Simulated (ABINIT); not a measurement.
Planning a run of ABINIT 10.8.3 on SnS2 (Berndtite-2T). The input:

```
acell 3*1.0 Angstrom
rprim 
  3.639000000016 -0.000000000004 0.000000000000
  -1.819500000005 3.151466444388 0.000000000000
  0.000000000000 0.000000000000 5.868000000000
ntypat 2
znucl 50 16
natom 3
typat 1 2 2
xred 
  0.000000000000 0.000000000000 0.000000000000
  0.333333333333 0.666666666667 0.250000000000
  0.666666666667 0.333333333333 0.750000000000
pp_dirpath "pseudos"
pseudos "Sn.upf, S.upf"
ecut 38
ngkpt 3 3 2
nshiftk 1
shiftk 0 0 0
kptopt 1
chksymbreak 0
istwfk *1
occopt 1
irdwfk 1
optdriver 4
nband 811
gwcalctyp 0
ecutsigx 38
symsigma 1
nkptgw 3
kptgw 
  0.0000000000 0.0000000000 0.0000000000
  0.3333333333 0.0000000000 0.5000000000
  0.0000000000 0.0000000000 0.5000000000
bdgw 
  15 19
  16 19
  16 19
ecuteps 10.76
irdscr 1
ppmodel 1
indata_prefix "in"
outdata_prefix "out"
tmpdata_prefix "tmp"
```

The database entry behind the starting cell differs from later determinations by our own check (c about 0.5 % short), so it need not match the best structure at ambient conditions.

```sh
OMP_NUM_THREADS=1 mpirun -n 8 abinit run.abi > log
```

Question: Estimate wall time and host memory on 8 MPI ranks of Arm Neoverse V2, shared host.

It took 3.8 min; on shared hardware allow 1.9 min to 7.5 min. Peak host memory was 5.0 GiB.

[Paths, hosts, dates, memory and timing lines, banners, echoed tables and standing remarks are left out of the program output.]

[Logs are printed without paths, hosts, clocks, repeated set-up lines and the standing remarks that a program may print on its own settings, such as how far it seeks lower states.]

[Runs of the session that timed out or met a known fault of the program may be left out.]

[Hosts, paths, dates, database ids (printed as entryN), source tags and the programs' standing remarks are cut or masked in the printed files.]

[G0W0 gaps are taken among the corrected bands and points alone; a level outside them can change the order at an edge.]

[Where the unnamed code stands beside ABINIT at settings called matched, ABINIT's density can come from a denser mesh and the files from another edition; pairs whose starting gaps differed by over 0.03 eV were left out, so agreement reads better than it is.]
